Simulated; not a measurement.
## The vacancy V_P in BP (F-43m) at charge −1

How does the lattice of BP (F-43m) respond to V_P at charge −1, and which states lie at the filling edge? The model is a cell of 54 host atoms with 1 P taken out.

Main program and level: unnamed code; plane-wave PAW DFT, r2SCAN; relaxation and single points of a defect supercell at fixed charge in a uniform background.

**1. The starting structure**

The cell holds 53 atoms: 27 B and 26 P. Its edges and angles: a = 9.479 Å, b = 9.479 Å, c = 9.479 Å, α = 60.0°, β = 60.0°, γ = 60.0°. It derives from BP (space group F-43m). Nearest the centre at fractional (0.250, 0.583, 0.583): B34 at 1.93 Å, B28 at 1.93 Å, B16 at 1.93 Å, B32 at 1.93 Å, P15 at 3.16 Å, P25 at 3.16 Å, P21 at 3.16 Å, P6 at 3.16 Å. The cell carries charge −1.

The host's dielectric constants go in as inputs: 9.31 for the electrons alone, 9.42 with the ions, computed on the host (DFPT, PBEsol, on the r2SCAN cell), and a cell off the functional's own equilibrium shifts the ionic part.

The relaxed host is scaled by −1.5 % along all axes; the dielectric constants are those of the unstrained host.

The cell's shortest repeat is 9.5 Å.

Spin is on, and the cell's moment is fixed at 2 μB.

**2. Relaxing the atoms, r2SCAN**

Each atom starts 0.05 Å or so off its site in a random direction: a symmetric start keeps its symmetry, and would miss off-centre moves and Jahn–Teller distortions. Forces are taken on a 2×2×2 shifted mesh. The cell holds 1 electron more than the neutral one, with a uniform background that keeps it neutral on the whole. The moment is locked at 2 μB to get this spin state; other moments, where tried, are runs of their own.

Input file qm1_M2.relax/input.yaml:

```yaml
crystal:
  lattice:
    - [0.0, 6.70248788, 6.70248788]
    - [6.70248788, 0.0, 6.70248788]
    - [6.70248788, 6.70248788, 0.0]
  atoms:
    - { symbol: B, position: [0.0, 0.0, 0.0] }
    - { symbol: P, position: [0.25, 0.25, 0.25] }
    - { symbol: B, position: [0.0, 0.0, 0.33333333] }
    - { symbol: P, position: [0.25, 0.25, 0.58333333] }
    - { symbol: B, position: [0.0, 0.0, 0.66666667] }
    - { symbol: P, position: [0.25, 0.25, 0.91666667] }
    - { symbol: B, position: [0.0, 0.33333333, 0.0] }
    - { symbol: P, position: [0.25, 0.58333333, 0.25] }
    - { symbol: B, position: [0.0, 0.33333333, 0.33333333] }
    - { symbol: B, position: [0.0, 0.33333333, 0.66666667] }
    - { symbol: P, position: [0.25, 0.58333333, 0.91666667] }
    - { symbol: B, position: [0.0, 0.66666667, 0.0] }
    - { symbol: P, position: [0.25, 0.91666667, 0.25] }
    - { symbol: B, position: [0.0, 0.66666667, 0.33333333] }
    - { symbol: P, position: [0.25, 0.91666667, 0.58333333] }
    - { symbol: B, position: [0.0, 0.66666667, 0.66666667] }
    - { symbol: P, position: [0.25, 0.91666667, 0.91666667] }
    - { symbol: B, position: [0.33333333, 0.0, 0.0] }
    - { symbol: P, position: [0.58333333, 0.25, 0.25] }
    - { symbol: B, position: [0.33333333, 0.0, 0.33333333] }
    - { symbol: P, position: [0.58333333, 0.25, 0.58333333] }
    - { symbol: B, position: [0.33333333, 0.0, 0.66666667] }
    - { symbol: P, position: [0.58333333, 0.25, 0.91666667] }
    - { symbol: B, position: [0.33333333, 0.33333333, 0.0] }
    - { symbol: P, position: [0.58333333, 0.58333333, 0.25] }
    - { symbol: B, position: [0.33333333, 0.33333333, 0.33333333] }
    - { symbol: P, position: [0.58333333, 0.58333333, 0.58333333] }
    - { symbol: B, position: [0.33333333, 0.33333333, 0.66666667] }
    - { symbol: P, position: [0.58333333, 0.58333333, 0.91666667] }
    - { symbol: B, position: [0.33333333, 0.66666667, 0.0] }
    - { symbol: P, position: [0.58333333, 0.91666667, 0.25] }
    - { symbol: B, position: [0.33333333, 0.66666667, 0.33333333] }
    - { symbol: P, position: [0.58333333, 0.91666667, 0.58333333] }
    - { symbol: B, position: [0.33333333, 0.66666667, 0.66666667] }
    - { symbol: P, position: [0.58333333, 0.91666667, 0.91666667] }
    - { symbol: B, position: [0.66666667, 0.0, 0.0] }
    - { symbol: P, position: [0.91666667, 0.25, 0.25] }
    - { symbol: B, position: [0.66666667, 0.0, 0.33333333] }
    - { symbol: P, position: [0.91666667, 0.25, 0.58333333] }
    - { symbol: B, position: [0.66666667, 0.0, 0.66666667] }
    - { symbol: P, position: [0.91666667, 0.25, 0.91666667] }
    - { symbol: B, position: [0.66666667, 0.33333333, 0.0] }
    - { symbol: P, position: [0.91666667, 0.58333333, 0.25] }
    - { symbol: B, position: [0.66666667, 0.33333333, 0.33333333] }
    - { symbol: P, position: [0.91666667, 0.58333333, 0.58333333] }
    - { symbol: B, position: [0.66666667, 0.33333333, 0.66666667] }
    - { symbol: P, position: [0.91666667, 0.58333333, 0.91666667] }
    - { symbol: B, position: [0.66666667, 0.66666667, 0.0] }
    - { symbol: P, position: [0.91666667, 0.91666667, 0.25] }
    - { symbol: B, position: [0.66666667, 0.66666667, 0.33333333] }
    - { symbol: P, position: [0.91666667, 0.91666667, 0.58333333] }
    - { symbol: B, position: [0.66666667, 0.66666667, 0.66666667] }
    - { symbol: P, position: [0.91666667, 0.91666667, 0.91666667] }
  host:
    repeats: [3, 3, 3]
    atoms:
      - { symbol: B, position: [0.0, 0.0, 0.0] }
      - { symbol: P, position: [0.75, 0.75, 0.75] }
total_charge: -1
basis:
  ecutwfc: 500
  xc_grid: 2
hamiltonian:
  xc: r2scan
  pseudopotentials: { kind: paw, paw: { folder: soft_1 } }
kpoints:
  mp_grid: { grid: [2, 2, 2], shift: [0.5, 0.5, 0.5] }
magnetization:
  spin_polarized: true
  initial_magnetization: 2
  spin_locking: { lock_magnetization: hard }
scf:
  occupations: { method: fixed }
  max_iter: 60
output:
  forces: true
  charged_corrections:
    epsilon: 9.31
    static_epsilon: 9.42
    defect_position: [0.25, 0.583333, 0.583333]
relax:
  f_tol: 0.02
  max_steps: 80
  random_displacement: { amplitude: 0.05, seed: 746 }
checkpoint:
  write: "../qm1_M2.relax.run"
  compress: false
  write_wavefunctions: true
  write_every: 100000
```

Started as:

```bash
$ dft run input.yaml --threads 4 --pin off --max-ram 7536MiB --backend cpu --events-out ev --progress --plain --runs-dir out
```

Numbers of over 12 decimals in the logs are rounded to 6 here.

The log of the run:

```text
[... repeated set-up lines and file paths are left out, and long positions are rounded to six places ...]
Warning: This run holds its total moment fixed (magnetization.spin_locking.lock_magnetization: hard) and mixes its density by anderson or broyden (scf.mixing.algorithm, typed or taken by auto). [...]
Engine: dft, aarch64-unknown-linux-gnu
Pseudopotentials: kind: paw
Pseudopotential: B, paw, valence charge 3, recommended cutoff 500 eV (meta_gga), soft_1/B.paw
Pseudopotential: P, paw, valence charge 5, recommended cutoff 500 eV (meta_gga), soft_1/P.paw
Functional definition: r2SCAN
  parameter k0 = 0.174
  parameter k1 = 0.065
  parameter a1 = 4.9479
  exchange = r2scan_x(k0 = k0, k1 = k1, a1 = a1)
  correlation = r2scan_c
Crystal: 53 atoms, lattice volume = 602.196 Å³
Basis set: ecut = 500 eV, 15353 PW (Γ), exchange–correlation on 144×144×144 points (8 copies of the dense FFT grid, shifted against one another)
Bands: 160, of which v1, the nominal top of the filled ones, is band 106 counted from 1 (105 counted from 0)
Symmetry: 1 space group operations
k-points: 4 of 8 (time reversal used)
Non-local potential: B, projectors of the file, l = 0: 2, l = 1: 2, l = 2: 1
Non-local potential: P, projectors of the file, l = 0: 2, l = 1: 2, l = 2: 1
PAW form: soft (Blöchl's): semilocal exchange-correlation on the pseudo side does not see the compensation charge
PAW frozen core: B, regenerated for the run's functional (the file was generated under x = pbe(κ = 0.804, μ = 0.219515), c = pbe(β = 0.066725))
PAW frozen core: P, regenerated for the run's functional (the file was generated under x = pbe(κ = 0.804, μ = 0.219515), c = pbe(β = 0.066725))
PAW one-centre angular grid: B, 302 points (default); XC on 223 of its mesh's 2233 points in the sphere
PAW one-centre angular grid: P, 302 points (default); XC on 160 Gauss nodes
Initial density: superposition of atomic densities (chi_scale 0.1, normalization cell)
Starting moments: Σ|m| = 2 μB on 53 of 53 sites
Initial wavefunctions: pseudopotential atomic-orbital guess
Functional: x = r2scan, c = r2scan; τ floored in thin density (d = 2e-4 eV/Å³)
SCF iter   1: F=—  HF=-23982.207103 eV  |F-HF|=—  |Δ(HF+E_count)|=         —  Δρ=4.51e-2 (↑4.51e-2 ↓4.49e-2)  dr2=5.08e1  dr2_τ=1.56e0  dr2_m=1.53e-1  M=2.000 μB ∫|m|=2.004 μB  β_m=1.20  ethr=3.10e-3  ⟨swp⟩=5.0  Hψ=4590  notcnv=0  defer=404
preconditioner: auto → Resta (q_TF=auto, 2.293 Å⁻¹)  ε∞=4.5  [insulator: Δε(μ)=0.016 eV  Ē_g=11.826 eV  n_scr=112 (ndim 8)  ℏωp=22.0 eV  f_vac=0.000  ε∞_Penn≈4.5]
spin=Collinear: Resta preconditioning applied to the charge; magnetization (m = ρ↑ − ρ↓) channel mixes plain (no charge-response kernel on spin).
SCF iter   2: F=—  HF=-23976.110250 eV  |F-HF|=—  |Δ(HF+E_count)|=    6.10e0  Δρ=3.10e-2 (↑3.10e-2 ↓3.10e-2)  dr2=2.32e1  dr2_τ=5.12e-2  dr2_m=7.77e-3  M=2.000 μB ∫|m|=2.161 μB  β_m=1.20  ethr=3.10e-3  ⟨swp⟩=2.5  Hψ=2193  notcnv=0  defer=407  κ⁻¹=1.0e0(r=1)
SCF iter   3: F=—  HF=-23972.389290 eV  |F-HF|=—  |Δ(HF+E_count)|=    3.72e0  Δρ=1.08e-2 (↑1.08e-2 ↓1.08e-2)  dr2=2.54e0  dr2_τ=1.10e-2  dr2_m=8.85e-3  M=2.000 μB ∫|m|=2.262 μB  β_m=1.20  ethr=3.10e-3  ⟨swp⟩=2.5  Hψ=2138  notcnv=0  defer=409  κ⁻¹=6.8e-2(r=2)
SCF iter   4: F=—  HF=-23972.349498 eV  |F-HF|=—  |Δ(HF+E_count)|=   3.98e-2  Δρ=5.25e-3 (↑5.25e-3 ↓5.18e-3)  dr2=6.69e-1  dr2_τ=2.13e-3  dr2_m=1.01e-3  M=2.000 μB ∫|m|=2.211 μB  β_m=1.20  ethr=1.20e-3  ⟨swp⟩=3.0  Hψ=1795  notcnv=0  defer=411  κ⁻¹=6.8e-3(r=3)
SCF iter   5: F=—  HF=-23972.310379 eV  |F-HF|=—  |Δ(HF+E_count)|=   3.91e-2  Δρ=1.23e-3 (↑1.19e-3 ↓1.23e-3)  dr2=2.57e-2  dr2_τ=4.77e-4  dr2_m=2.64e-3  M=2.000 μB ∫|m|=2.196 μB  β_m=1.20  ethr=3.16e-4  ⟨swp⟩=3.1  Hψ=1902  notcnv=0  defer=415  κ⁻¹=6.2e-4(r=4)
SCF iter   6: F=—  HF=-23972.328013 eV  |F-HF|=—  |Δ(HF+E_count)|=   1.76e-2  Δρ=7.78e-4 (↑7.78e-4 ↓7.34e-4)  dr2=9.75e-3  dr2_τ=1.98e-4  dr2_m=1.32e-4  M=2.000 μB ∫|m|=2.217 μB  β_m=1.20  ethr=1.21e-5  ⟨swp⟩=3.8  Hψ=1790  notcnv=0  defer=416  κ⁻¹=1.6e-4(r=5)
SCF iter   7: F=—  HF=-23972.330729 eV  |F-HF|=—  |Δ(HF+E_count)|=   2.72e-3  Δρ=3.93e-4 (↑3.81e-4 ↓3.93e-4)  dr2=2.03e-3  dr2_τ=5.45e-5  dr2_m=4.12e-5  M=2.000 μB ∫|m|=2.218 μB  β_m=1.20  ethr=4.60e-6  ⟨swp⟩=2.6  Hψ=1646  notcnv=0  defer=416  κ⁻¹=6.2e-5(r=6)
SCF iter   8: F=—  HF=-23972.332124 eV  |F-HF|=—  |Δ(HF+E_count)|=   1.39e-3  Δρ=1.89e-4 (↑1.89e-4 ↓1.80e-4)  dr2=4.58e-4  dr2_τ=9.20e-6  dr2_m=6.80e-6  M=2.000 μB ∫|m|=2.215 μB  β_m=1.20  ethr=9.56e-7  ⟨swp⟩=3.0  Hψ=1607  notcnv=0  defer=416  κ⁻¹=7.3e-6(r=7)
SCF iter   9: F=—  HF=-23972.332433 eV  |F-HF|=—  |Δ(HF+E_count)|=   3.09e-4  Δρ=9.31e-5 (↑9.31e-5 ↓6.85e-5)  dr2=1.27e-4  dr2_τ=8.98e-7  dr2_m=6.26e-6  M=2.000 μB ∫|m|=2.215 μB  β_m=1.20  ethr=2.16e-7  ⟨swp⟩=2.5  Hψ=1689  notcnv=0  defer=416  κ⁻¹=1.5e-6(r=8)
SCF iter  10: F=—  HF=-23972.332519 eV  |F-HF|=—  |Δ(HF+E_count)|=   8.60e-5  Δρ=7.41e-5 (↑7.41e-5 ↓2.66e-5)  dr2=7.30e-5  dr2_τ=4.35e-7  dr2_m=6.30e-6  M=2.000 μB ∫|m|=2.216 μB  β_m=1.20  ethr=6.00e-8  ⟨swp⟩=3.0  Hψ=1723  notcnv=0  defer=416  κ⁻¹=4.3e-7(r=8)
SCF iter  11: F=—  HF=-23972.332599 eV  |F-HF|=—  |Δ(HF+E_count)|=   8.01e-5  Δρ=7.83e-5 (↑7.83e-5 ↓2.54e-5)  dr2=6.55e-5  dr2_τ=4.68e-7  dr2_m=7.96e-6  M=2.000 μB ∫|m|=2.217 μB  β_m=1.20  ethr=3.44e-8  ⟨swp⟩=3.5  Hψ=1892  notcnv=0  defer=416  κ⁻¹=1.3e-6(r=8)
SCF iter  12: F=—  HF=-23972.332602 eV  |F-HF|=—  |Δ(HF+E_count)|=   3.18e-6  Δρ=7.86e-5 (↑7.86e-5 ↓2.54e-5)  dr2=6.56e-5  dr2_τ=4.74e-7  dr2_m=8.01e-6  M=2.000 μB ∫|m|=2.217 μB  β_m=1.20  ethr=3.09e-8  ⟨swp⟩=1.1  Hψ=961  notcnv=0  defer=416  κ⁻¹=5.3e-9(r=8)
SCF iter  13: F=—  HF=-23972.332659 eV  |F-HF|=—  |Δ(HF+E_count)|=   5.67e-5  Δρ=8.75e-5 (↑8.75e-5 ↓2.64e-5)  dr2=8.56e-5  dr2_τ=5.34e-7  dr2_m=1.00e-5  M=2.000 μB ∫|m|=2.218 μB  β_m=1.20  ethr=3.09e-8  ⟨swp⟩=3.1  Hψ=1691  notcnv=0  defer=416  κ⁻¹=1.1e-1(r=7)
SCF iter  14: F=—  HF=-23972.333274 eV  |F-HF|=—  |Δ(HF+E_count)|=   6.15e-4  Δρ=1.50e-4 (↑1.50e-4 ↓6.65e-5)  dr2=3.07e-4  dr2_τ=2.43e-6  dr2_m=3.36e-5  M=2.000 μB ∫|m|=2.226 μB  β_m=1.20  ethr=3.09e-8  ⟨swp⟩=5.6  Hψ=2920  notcnv=0  defer=416  κ⁻¹=9.4e-2(r=7)
SCF iter  15: F=—  HF=-23972.334300 eV  |F-HF|=—  |Δ(HF+E_count)|=   1.03e-3  Δρ=2.37e-4 (↑2.37e-4 ↓1.04e-4)  dr2=1.15e-3  dr2_τ=5.36e-6  dr2_m=6.32e-5  M=2.000 μB ∫|m|=2.244 μB  β_m=1.20  ethr=3.09e-8  ⟨swp⟩=5.8  Hψ=2981  notcnv=0  defer=416  κ⁻¹=1.5e-4(r=7)
SCF iter  16: F=—  HF=-23972.334400 eV  |F-HF|=—  |Δ(HF+E_count)|=   1.00e-4  Δρ=4.67e-4 (↑4.67e-4 ↓2.52e-4)  dr2=4.74e-3  dr2_τ=2.89e-5  dr2_m=2.83e-4  M=2.000 μB ∫|m|=2.328 μB  β_m=1.20  ethr=3.09e-8  ⟨swp⟩=6.6  Hψ=3623  notcnv=0  defer=416
[...]
relax step   5: F+E_penalty+E_count = -23974.42003692 eV  Δ(F+E_penalty+E_count) = -1.084e-2 eV  max|allowed force component| = 2.064e-2 eV/Å  Δτ_max = 0.0305 Å  (7 SCF iters, dr2 threshold 5.09e-6 eV, accepted)
relax step   6: F+E_penalty+E_count = -23974.42022493 eV  Δ(F+E_penalty+E_count) = -1.880e-4 eV  max|allowed force component| = 7.807e-3 eV/Å  Δτ_max = 0.0028 Å  (7 SCF iters, accepted)
SCF iter   1: F=—  HF=-23974.420444 eV  |F-HF|=—  |Δ(HF+E_count)|=         —  Δρ=2.94e-5 (↑2.94e-5 ↓2.53e-5)  dr2=1.60e-5  dr2_τ=1.83e-6  dr2_m=4.48e-7  M=2.000 μB ∫|m|=2.830 μB  β_m=1.20  ethr=8.01e-8  ⟨swp⟩=4.9  Hψ=2556  notcnv=0  defer=416
SCF iter   2: F=—  HF=-23974.420247 eV  |F-HF|=—  |Δ(HF+E_count)|=   1.97e-4  Δρ=1.88e-5 (↑1.82e-5 ↓1.88e-5)  dr2=7.64e-6  dr2_τ=1.23e-8  dr2_m=2.04e-8  M=2.000 μB ∫|m|=2.830 μB  β_m=1.20  ethr=7.57e-9  ⟨swp⟩=2.1  Hψ=1927  notcnv=0  defer=414  κ⁻¹=1.0e0(r=1)
SCF iter   3: F=—  HF=-23974.420246 eV  |F-HF|=—  |Δ(HF+E_count)|=   1.04e-6  Δρ=8.86e-6 (↑8.82e-6 ↓8.86e-6)  dr2=1.50e-6  dr2_τ=4.04e-9  dr2_m=1.21e-8  M=2.000 μB ∫|m|=2.830 μB  β_m=1.20  ethr=3.61e-9  ⟨swp⟩=2.6  Hψ=1562  notcnv=0  defer=414  κ⁻¹=2.0e-1(r=2)
SCF iter   4: F=—  HF=-23974.420246 eV  |F-HF|=—  |Δ(HF+E_count)|=   3.85e-8  Δρ=2.76e-6 (↑2.75e-6 ↓2.76e-6)  dr2=1.54e-7  dr2_τ=6.49e-10  dr2_m=2.19e-9  M=2.000 μB ∫|m|=2.830 μB  β_m=1.20  ethr=7.09e-10  ⟨swp⟩=2.5  Hψ=1574  notcnv=0  defer=414  κ⁻¹=1.9e-2(r=3)
SCF iter   5: F=-23974.420246 eV  HF=-23974.420246 eV  |F-HF|=2.25e-9  |Δ(HF+E_count)|=   2.60e-8  Δρ=1.40e-6 (↑1.40e-6 ↓1.35e-6)  dr2=4.26e-8  dr2_τ=1.36e-10  dr2_m=2.77e-10  M=2.000 μB ∫|m|=2.831 μB  ethr=4.72e-11  ⟨swp⟩=5.0  Hψ=3384  notcnv=0
SCF 7 converged in 5 iterations: F = -23974.420246 eV  dr2 = 4.26e-8
relax step   7: F+E_penalty+E_count = -23974.42024607 eV  Δ(F+E_penalty+E_count) = -2.114e-5 eV  max|allowed force component| = 1.412e-3 eV/Å  Δτ_max = 0.0020 Å  (5 SCF iters, accepted)
NSCF: frozen V_eff on 4 k-points
the band table was solved once a step of the walk had ended and its energy, with any forces and stress, was formed, with the checks that follow a solve (7891 applications of the Hamiltonian). They found nothing against the state; [...]
iter 1 solved again at ethr=2.01e-11 eV; its pass at ethr=3.10e-3 eV (dr2=4.27e-8 eV) is discarded
SCF iter   1: F=—  HF=-23974.420246 eV  |F-HF|=—  |Δ(HF+E_count)|=         —  Δρ=1.40e-6 (↑1.40e-6 ↓1.35e-6)  dr2=4.27e-8  dr2_τ=1.36e-10  dr2_m=2.79e-10  M=2.000 μB ∫|m|=2.831 μB  β_m=1.20  ethr=2.01e-11  ⟨swp⟩=1.0  Hψ=3552  notcnv=0
SCF iter   2: F=-23974.420246 eV  HF=-23974.420246 eV  |F-HF|=3.90e-9  |Δ(HF+E_count)|=   6.02e-9  Δρ=1.04e-6 (↑1.04e-6 ↓1.02e-6)  dr2=2.26e-8  dr2_τ=4.81e-11  dr2_m=3.26e-11  M=2.000 μB ∫|m|=2.831 μB  ethr=2.01e-11  ⟨swp⟩=3.1  Hψ=2202  notcnv=0
SCF 8 converged in 2 iterations: F = -23974.420246 eV  dr2 = 2.26e-8
NSCF: frozen V_eff on 4 k-points
the band table was solved once a step of the walk had ended and its energy, with any forces and stress, was formed, with the checks that follow a solve (4814 applications of the Hamiltonian). They found nothing against the state; [...]
SCF converged after 2 iterations
Stability not checked: this state was not tested for a lower state beside it, because the mixer in use, unlike msr1, does not test its closes by its own steps (another_mixer; see scf.mixing.algorithm and scf.lower_state_search)
Magnetization: 2.0000 μB (107.0000 up, 105.0000 down)
Absolute magnetization: 2.8395 μB (∫|ρ↑−ρ↓|, with the PAW one-centre terms)
Spin contamination: 0.1948 ħ² per cell (⟨S²⟩ above its minimum at these occupations)
Per-site moments (μB) at R_I (Å): [(0.00223596, 0.798897), (-0.00190076, 0.798646), (0.00344208, 0.796620), [... 50 left out ...]
Free energy (F): -23974.420246 eV
Harris-Foulkes:  -23974.420246 eV  (|F-HF|=3.90e-9)
Internal energy: -23974.420246 eV  (E = F + TS)
E sigma→0 (E₀):  -23974.420246 eV
Fermi energy:    10.651141 (↑ 10.712380, ↓ 9.147521) eV
--- Per-component energies (eV) ---
  E_band       = 532.545572
  E_kinetic    = 3257.442854
  E_local      = -1724.710892  (includes V_loc(G=0)·N_el)
  E_nonlocal   = 1026.747524
  E_hartree    = 513.248108
  E_xc         = -2698.444556
  E_vxc        = -2914.068987  (∫ρ·V_xc dr)
  E_paw        = -16869.533849  (= ΣΔE_a)
  E_vpaw       = -271.652928  (= ΣTr[D̂ρ^β])
  E_aug_tail   = 0.000008  (compensation charges beyond the density's cutoff)
  E_vtau       = 132.292396  (kinetic-family band-sum trace: ∫τ·v_τ [+ j·A + Jᵃ·Aᵃ] dr)
  E_ewald      = -7476.309605
  E_core_change = -2.859838  (= ΣΔE_core)
  E_smearing   = -0.000000  (= −TS)
  E_closure    = 0.000000  (closes the sum)
  E_deformation_potential = -16.596103  (in the stress; not in F)
  Σ components = -23974.420246   (vs F -23974.420246, Δ=0.00e0)
--- Forces (eV/Å), atoms counted from 1 ---
  atom   1  B      0.00002839    -0.00005792     0.00001922
  atom   2  P     -0.00005193     0.00014419     0.00025610
  [... 3 atoms left out ...]
  atom   6  P      0.00024954    -0.00015478    -0.00000117
  [... 4 atoms left out ...]
  atom  11  P      0.00016812    -0.00000976    -0.00021991
  [... 1 atom left out ...]
  atom  13  P     -0.00006753    -0.00016731     0.00003195
  [... 1 atom left out ...]
  atom  15  P      0.00011767    -0.00021658    -0.00003448
  atom  16  B     -0.00137594     0.00069762     0.00151017
  [... 10 atoms left out ...]
  atom  27  P     -0.00028645    -0.00061589    -0.00051118
  atom  28  B     -0.00035861     0.00055166     0.00078633
  [... 3 atoms left out ...]
  atom  32  B      0.00071026     0.00035974    -0.00048255
  [... 1 atom left out ...]
  atom  34  B     -0.00071677     0.00027313     0.00016427
  [... 16 atoms left out ...]
  atom  51  P      0.00034572    -0.00035954    -0.00017362
  [... 2 atoms left out ...]
  max |Σ_I F_I| component: 4.33e-3 eV/Å
--- Charged-cell corrections in eV (Makov–Payne, q = -1.000 e, ε = 9.420) ---
  F (periodic)     = -23974.420246  (uncorrected; the corrections below are reported, never added to it)
  E_corr1          = +0.261415  (monopole, q²α_M/2εL)
  F Makov-Payne    = -23974.158831  (F + E_corr1; no measured alignment; for a localised charge, not one spread in a band: unchecked)
  no potential alignment in this run, which stands beside a crystal: run the host's input off dft write-host-input, and read the two finished runs by dft place-levels (neither reads a slab, a wire or a sheet, whose cell leaves a vacuum)
--- Band table (eV; the first three rows and the last of 8) ---
  k-point 0 ↑: bands = ["-7.0583", "-5.9973", "-5.3517", "-5.3440", [... 152 left out ...] "16.1560", "16.1743", "16.3425", "16.4217"]
  k-point 1 ↑: bands = ["-6.7136", "-6.3424", "-5.9915", "-5.6754", [... 152 left out ...] "16.0101", "16.0228", "16.2085", "16.2848"]
  [... further k-points left out ...]
--- Relaxed structure (7 steps of the walk, 7 accepted, 0 SCFs on fresh bases) ---
  F+E_penalty+E_count = -23974.42024607 eV   max|allowed force component| = 1.412e-3 eV/Å
  atoms:
    - { symbol: B, position: [-0.000440, 0.000390, 0.000179] }
    - { symbol: P, position: [0.249022, 0.250603, 0.250388] }
    [... 3 atoms left out ...]
    - { symbol: P, position: [0.249394, 0.252147, 0.914703] }
    [... 4 atoms left out ...]
    - { symbol: P, position: [0.249501, 0.584290, 0.914498] }
    [... 1 atom left out ...]
    - { symbol: P, position: [0.249398, 0.914919, 0.251929] }
    [... 1 atom left out ...]
    - { symbol: P, position: [0.249501, 0.914717, 0.584073] }
    - { symbol: B, position: [-0.000915, 0.667224, 0.667027] }
    [... 10 atoms left out ...]
    - { symbol: P, position: [0.578551, 0.584058, 0.583842] }
    - { symbol: B, position: [0.334375, 0.321900, 0.672149] }
    [... 3 atoms left out ...]
    - { symbol: B, position: [0.334406, 0.672370, 0.321647] }
    [... 1 atom left out ...]
    - { symbol: B, position: [0.334254, 0.672203, 0.671983] }
    [... 16 atoms left out ...]
    - { symbol: P, position: [0.921389, 0.913341, 0.582725] }
    [... 2 atoms left out ...]
```

The job ended after 7 min (4 threads of Arm Neoverse V2, shared host; peak memory 3.3 GiB).

(Continued in part 2 of 2.)

[Logs are printed without paths, hosts, clocks, repeated set-up lines and the standing remarks that a program may print on its own settings, such as how far it seeks lower states.]

[Hosts, paths, dates, database ids (printed as entryN), source tags and the programs' standing remarks are cut or masked in the printed files.]

[A defect's name tells the site on which it was built; relaxed atoms can leave that site.]

[For some hosts the program warned that the k-mesh of the response run may be too coarse for force constants and the static dielectric constant; such warnings are not shown here.]
